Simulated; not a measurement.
# Optical response of a layer of VSe2 (model structure), part 2 of 2

Aim: how much light one layer of VSe2 (model structure) absorbs, and at which energies. The structure is a model built here, which may or may not match a known phase.

DFT, PBE, plane-wave PAW, default files, scalar-relativistic, independent-particle optical response without local fields.

So far: The starting structure; Relaxation.

### Step 3. Ground state and bands

First the ground state: is it a metal or has it a gap?

This step: DFT, PBE, plane-wave PAW, default files, scalar-relativistic, ground state.

The cell differs from the one that the last finished run ended in (c 30.164 → 18.200 Å).

Input file input.yaml:

```yaml
crystal:
  lattice:
    - [3.3394796268, 0.0, 0.0]
    - [-1.6697398134, 2.8920741922, 0.0]
    - [0.0, 0.0, 18.2]
  atoms:
    - { symbol: Se, position: [0.3333333333, 0.6666666667, 0.5878237791] }
    - { symbol: Se, position: [0.3333333333, 0.6666666667, 0.4121762209] }
    - { symbol: V, position: [0.0, 0.0, 0.5], spin: 2.0 }
magnetization:
  spin_polarized: true
kpoints:
  mp_grid: { grid: [9, 9, 1] }
  band_path:
    path:
      - [0.0, 0.0, 0.0]
      - [0.5, 0.0, 0.0]
      - [0.33333333, 0.33333333, 0.0]
      - [0.0, 0.0, 0.0]
    npoints: 20
scf:
  occupations: { method: fermi_dirac, width: 0.05 }
  n_extra_bands: 8
hamiltonian:
  xc: pbe
  pseudopotentials: { kind: paw }
output:
  forces: true
  stress: true
  populations: true
  write_bands: true
```

Command:

```sh
$ dft run input.yaml --threads 4 --pin off --max-ram 8192MiB --backend cpu --events-out ev --progress --plain --runs-dir out
```

Numbers of over 12 decimals in the logs are rounded to 6 here.

The program printed:

```text
[...]
Crystal: 3 atoms, lattice volume = 175.776 Å³
Basis set: ecut = 420 eV, 3493 PW (Γ), exchange–correlation on 48×48×250 points (8 copies of the dense FFT grid, shifted against one another)
Bands: 31, of which v1, the nominal top of the filled ones, is band 23 counted from 1 (22 counted from 0)
Symmetry: 12 space group operations
[...]
k-points: 12 of 81 (time reversal used)
[...]
Starting moments: Σ|m| = 2 μB on 1 of 3 sites
[...]
SCF iter   1: F=—  HF=-13853.472166 eV  |F-HF|=—  |Δ(HF+E_count)|=         —  Δρ=3.63e-2 (↑3.63e-2 ↓1.79e-2)  dr2=1.70e0  dr2_m=9.86e-1  M=0.766 μB ∫|m|=0.966 μB  β_m=0.30  ethr=3.10e-3  ⟨swp⟩=8.9  Hψ=3706  notcnv=0
[...]
spin=Collinear: LDOS preconditioning applied to the charge; magnetization (m = ρ↑ − ρ↓) channel mixes plain (no charge-response kernel on spin).
SCF iter   2: F=—  HF=-13852.757798 eV  |F-HF|=—  |Δ(HF+E_count)|=   7.14e-1  Δρ=1.95e-2 (↑1.95e-2 ↓1.24e-2)  dr2=3.66e-1  dr2_m=3.39e-1  M=0.881 μB ∫|m|=1.120 μB  β_m=0.46  ethr=3.10e-3  ⟨swp⟩=2.0  Hψ=1142  notcnv=0  defer=87
[...]
SCF iter  11: F=-13852.705119 eV  HF=-13852.705119 eV  |F-HF|=6.73e-11  |Δ(HF+E_count)|=  8.62e-10  Δρ=1.02e-7 (↑1.02e-7 ↓9.82e-8)  dr2=6.81e-11  dr2_m=4.80e-12  M=0.987 μB ∫|m|=1.306 μB  ethr=1.00e-12  ⟨swp⟩=9.5  Hψ=3445  notcnv=0
SCF 1 converged in 11 iterations: F = -13852.705119 eV  dr2 = 6.81e-11
[...]
NSCF: frozen V_eff on 61 k-points
SCF converged after 11 iterations
Magnetization: 0.9873 μB (22.9937 up, 22.0063 down)
Absolute magnetization: 1.2992 μB (∫|ρ↑−ρ↓|, with the PAW one-centre terms)
[...]
Per-site moments (μB) at R_I (Å): [(-0.054977, 1.033083), (-0.054977, 1.033083), (0.915566, 1.033083)]
Free energy (F): -13852.705119 eV
[...]
Internal energy: -13852.702542 eV  (E = F + TS)
E sigma→0 (E₀):  -13852.703831 eV
Entropy (-TS):   -0.002578 eV (-0.859 meV/atom)
Fermi energy:    -0.016830 eV
[...]
--- Forces (eV/Å), atoms counted from 1 ---
  atom   1  Se     0.00000000    -0.00000000    -0.00390428
  atom   2  Se     0.00000000    -0.00000000     0.00390428
  atom   3  V      0.00000000     0.00000000     0.00000000
  max |Σ_I F_I| component: 3.70e-17 eV/Å
--- Stress (GPa, compression-positive) ---
       -0.000721       0.000000      -0.000000
        0.000000      -0.000721       0.000000
       -0.000000       0.000000      -0.011263
  P = ⅓ Tr σ = -0.0042 GPa (-0.042 kbar)
--- Band table (eV; the first three rows and the last of 24) ---
  k-point 0 ↑: bands = [... 19 lower, -1.4878, -0.8203, -0.8203, -0.1465, 2.5863, 2.5863, 2.6484, 2.6484, ... 4 higher]
  k-point 1 ↑: bands = [... 19 lower, -1.6767, -1.0213, -0.7897, -0.2138, 2.0269, 2.0879, 2.3832, 2.6999, ... 4 higher]
  k-point 2 ↑: bands = [... 19 lower, -1.4570, -1.4154, -1.0379, -0.4924, 1.3709, 1.8111, 1.8495, 2.9089, ... 4 higher]
  k-point 11 ↓: bands = [... 19 lower, -3.0594, -2.9514, -1.2766, 0.8083, 1.8220, 2.4148, 2.6152, 3.5101, ... 4 higher]
--- Löwdin populations: 3 sites ---
  site symbol       q [e]    m [muB]
     0     Se     16.2255    -0.1010
     1     Se     16.2255    -0.1010
     2      V     12.3537     1.1630
  spilling = 0.004340 (of n_electrons = 45.000000)
```

It took 6.2 s on 4 threads of Intel Xeon Platinum 8488C (Sapphire Rapids), shared host; peak memory 0.72 GiB; 23 s of CPU time.

Numbers from this step:

```
free energy            : -13852.7051 eV
Fermi energy           : -0.01683 eV
gap by band count      : 0.2307 eV
magnetization          : 0.9873 μB
absolute magnetization : 1.299 μB
site moments           : -0.05498, -0.05498, 0.9156 μB
electrons              : 45
symmetry operations    : 12
gap on the path        : 0.2215 eV
```

There is a gap, 0.22 eV on the path, so no carriers' term is needed.

Both spins together. Electronic bands along the path, in eV, zero at the Fermi level; v1 is the highest filled band, c1 the lowest empty one:

```csv
point,v4,v3,v2,v1,c1,c2,c3,c4
Γ,-0.80,-0.48,-0.48,-0.13,0.94,2.60,2.60,2.67
halfway,-1.10,-1.09,-0.93,-0.57,0.43,1.31,1.68,1.94
M,-1.20,-0.78,-0.73,-0.73,0.15,0.90,1.11,1.86
halfway,-2.21,-1.35,-1.21,-0.30,0.58,0.82,1.38,1.99
K,-2.94,-1.43,-1.26,-0.09,0.59,0.82,1.74,1.84
halfway,-1.36,-0.85,-0.81,-0.56,0.42,1.22,1.35,1.77
Γ,-0.80,-0.48,-0.48,-0.13,0.94,2.60,2.60,2.67
```

### Step 4. Spectrum

With the density converged, the vertical transitions are summed over the zone.

This step: DFT, PBE, plane-wave PAW, default files, scalar-relativistic, independent-particle optical response without local fields.

input.yaml, the sections that differ from step 3:

```yaml
kpoints:
  mp_grid: { grid: [9, 9, 1] }
scf:
  occupations: { method: gaussian, width: 0.02 }
output:
  optics:
    e_range: [0, 12]
    de: 0.05
    sigma: 0.1
    nscf_kmesh: { grid: [18, 18, 1] }
    bands: { spectra_wanted_up_to: 12 }
# crystal, magnetization, hamiltonian: as in step 3
```

The program printed:

```text
[...]
Crystal: 3 atoms, lattice volume = 175.776 Å³
Basis set: ecut = 420 eV, 3493 PW (Γ)
Bands: 29, of which v1, the nominal top of the filled ones, is band 23 counted from 1 (22 counted from 0)
Symmetry: 12 space group operations
[...]
k-points: 12 of 81 (time reversal used)
[...]
Starting moments: Σ|m| = 2 μB on 1 of 3 sites
[...]
SCF iter   1: F=—  HF=-13853.458490 eV  |F-HF|=—  |Δ(HF+E_count)|=         —  Δρ=3.59e-2 (↑3.59e-2 ↓1.78e-2)  dr2=1.69e0  dr2_m=9.62e-1  M=0.778 μB ∫|m|=0.979 μB  β_m=0.30  ethr=3.10e-3  ⟨swp⟩=9.1  Hψ=3378  notcnv=0
[...]
SCF iter  15: F=-13852.704607 eV  HF=-13852.704607 eV  |F-HF|=5.46e-12  |Δ(HF+E_count)|=  3.64e-12  Δρ=2.70e-8 (↑2.70e-8 ↓2.57e-8)  dr2=8.30e-12  dr2_m=7.34e-15  M=1.000 μB ∫|m|=1.322 μB  ethr=1.00e-12  ⟨swp⟩=9.9  Hψ=2663  notcnv=0
SCF 1 converged in 15 iterations: F = -13852.704607 eV  dr2 = 8.30e-12
[...]
output.optics: what the bands over the 51 summed would add to eps1, eps2 and the energy-loss function is held between a lower and an upper bound (8 Lanczos steps). eps1, eps2 and their loss function (loss_summed_bands) are given on every row as the summed bands alone make them. Along an axis, on a row where the two bounds hold the loss function to about 1 % of the greater of itself and 0.5 % of |1/eps|, its cell (loss_completed) is given, with the completed eps1 and eps2 that it is formed of (a cell that is left empty reads nan in the table and null in the record). The two bounds hold it so along every axis on all 241 rows up to 12.000 eV. [rest of the remark cut]
SCF converged after 15 iterations
Magnetization: 1.0000 μB (23.0000 up, 22.0000 down)
Absolute magnetization: 1.3155 μB (∫|ρ↑−ρ↓|, with the PAW one-centre terms)
[...]
Per-site moments (μB) at R_I (Å): [(-0.055679, 1.033083), (-0.055679, 1.033083), (0.926604, 1.033083)]
Free energy (F): -13852.704607 eV
[...]
Internal energy: -13852.704607 eV  (E = F + TS)
E sigma→0 (E₀):  -13852.704607 eV
Fermi energy:    0.005555 eV
[...]
--- Band table (eV; the first three rows and the last of 24) ---
  k-point 0 ↑: bands = [... 19 lower, -1.4880, -0.8220, -0.8220, -0.1514, 2.5859, 2.5859, 2.6470, 2.6470, ... 2 higher]
  k-point 1 ↑: bands = [... 19 lower, -1.6798, -1.0229, -0.7905, -0.2187, 2.0248, 2.0870, 2.3817, 2.6993, ... 2 higher]
  k-point 2 ↑: bands = [... 19 lower, -1.4584, -1.4181, -1.0382, -0.4973, 1.3675, 1.8090, 1.8480, 2.9082, ... 2 higher]
  k-point 11 ↓: bands = [... 19 lower, -3.0587, -2.9514, -1.2753, 0.8158, 1.8306, 2.4181, 2.6226, 3.5133, ... 2 higher]
```

The job ended after 33 s (4 threads; peak memory 1.6 GiB).

Read-outs, printed or worked out from the files:

* magnetization: 1 μB
* absolute magnetization: 1.316 μB
* site moments: -0.05568, -0.05568, 0.9266 μB
* static polarisability along x: 10.98 Å
* onset (0.5 % absorbance, or the direct gap if higher): 0.6784 eV
* strongest absorbance peak: 3.128 eV
* peak absorbance: 19.76 %
* least direct gap on the mesh: 0.6784 eV
* bands summed: 51
* spectra valid up to: 15.82 eV
* program's estimate of the k-sum error in Im epsilon: 0.11 %
* electrons in the f-sum: 18.34

The absorbance of the free sheet, E ∥ x or y has structure finer than the step of the table below, so its rows give means over 0.5 eV, whole bins alone (the curve runs from 0 to 12 eV). Peaks (eV: height): 1.85: 9.25, 3.15: 19.7, 4.95: 14.9, 9.05: 17.9.

Absorbance of the free sheet, E ∥ x or y against photon energy; means over each step:

```csv
photon energy (eV),"absorbance of the free sheet, E ∥ x or y (%)"
0.5,0.334
1.0,5.47
1.5,6.01
2.0,7.20
2.5,8.84
3.0,17.6
3.5,17.3
4.0,14.7
4.5,12.7
5.0,12.4
5.5,6.83
6.0,3.67
6.5,2.88
7.0,2.70
7.5,3.78
8.0,7.12
8.5,11.4
9.0,16.8
9.5,14.4
10.0,13.7
10.5,13.8
11.0,9.21
11.5,9.35
```

The Im polarisability per area, E ∥ x or y has structure finer than the step of the table below, so its rows give means over 0.25 eV, whole bins alone (the curve runs from 0 to 12 eV). Peaks (eV: height): 0.950: 12.9, 1.850: 8.68, 3.100: 12.5, 9.050: 3.83.

The Im polarisability per area, E ∥ x or y by photon energy; means over each step:

```csv
photon energy (eV),"Im polarisability per area, E ∥ x or y (Å)"
0.25,0
0.50,0.223
0.75,5.01
1.00,10.9
1.25,6.92
1.50,6.08
1.75,8.36
2.00,6.05
2.25,4.13
2.50,5.95
2.75,9.54
3.00,11.6
3.25,10.6
3.50,9.63
3.75,8.96
4.00,6.44
4.25,5.92
4.50,5.04
4.75,4.71
5.00,4.85
5.25,3.02
5.50,2.18
5.75,1.35
6.00,0.968
6.25,0.854
6.50,0.728
6.75,0.581
7.00,0.612
7.25,0.674
7.50,0.722
7.75,1.28
8.00,1.62
8.25,1.48
8.50,2.50
8.75,3.16
9.00,3.70
9.25,3.42
9.50,2.71
9.75,2.56
10.00,2.55
10.25,2.37
10.50,2.52
10.75,2.08
11.00,1.39
11.25,1.23
11.50,1.38
11.75,1.73
```

Re polarisability per area, E ∥ x or y against photon energy:

photon energy (eV), Re polarisability per area, E ∥ x or y (Å) and a bar from the least value:
```
     0.00       11.0 #####################
     0.25       11.3 ######################
     0.50       13.0 ########################
     0.75       16.8 ##############################
     1.00        8.2 #################
     1.25        6.5 ###############
     1.50        7.4 ################
     1.75        6.3 ###############
     2.00        3.2 ##########
     2.25        5.3 #############
     2.50        8.4 ##################
     2.75        7.8 #################
     3.00        4.8 ############
     3.25        0.1 #####
     3.50       -0.2 #####
     3.75       -1.6 ###
     4.00       -3.1 #
     4.25       -1.9 ###
     4.50       -2.5 ##
     4.75       -1.8 ###
     5.00       -3.7 
     5.25       -3.6 
     5.50       -2.9 #
     5.75       -2.5 ##
     6.00       -1.8 ###
     6.25       -1.3 ###
     6.50       -1.0 ####
     6.75       -0.5 #####
     7.00       -0.1 #####
     7.25        0.2 ######
     7.50        0.8 #######
     7.75        1.0 #######
     8.00        0.9 #######
     8.25        1.2 #######
     8.50        1.8 ########
     8.75        0.9 #######
     9.00        0.4 ######
     9.25       -0.7 ####
     9.50       -0.8 ####
     9.75       -0.8 ####
    10.00       -0.9 ####
    10.25       -1.0 ####
    10.50       -1.1 ####
    10.75       -1.8 ###
    11.00       -1.6 ###
    11.25       -1.1 ####
    11.50       -0.8 ####
    11.75       -0.8 ####
    12.00       -1.3 ###
```

### Step 5. Outcome

```yaml
gap_on_the_path: 0.221 eV
static_polarisability_along_x: 11.0 Å
onset_0p5_absorbance_or_the_direct_gap_if_higher: 0.678 eV
strongest_absorbance_peak: 3.13 eV
peak_absorbance: 19.8 %
```

In words: At this level (PBE, independent particles) the VSe2 sheet has a static in-plane polarisability of 10.98 Å and absorbs 5.5 % of green light at normal incidence. Lines 0.1 eV wide carry a tail of absorption under the direct gap, past the threshold already at 0.63 eV. In the base run the highest peak of the absorbance is 19.8 % of normally incident light, at 3.13 eV (E ∥ x, up to 12 eV). Excitons and phonon-assisted transitions are missing, and so are local fields; PBE gaps are as a rule too small, which pulls the onset down and the polarisability up. In the base run ε includes the program's bounded estimate of what the bands above those summed add. The magnetic state comes from one start and need not be the lowest. In the base run the cell is 18.2 Å high, and the in-plane polarisability is (ε − 1) times that height over 4π; a run in another cell uses its own height.

[Logs are printed without paths, hosts, clocks, repeated set-up lines and the standing remarks that a program may print on its own settings, such as how far it seeks lower states.]

[Hosts, paths, dates, database ids (printed as entryN), source tags and the programs' standing remarks are cut or masked in the printed files.]
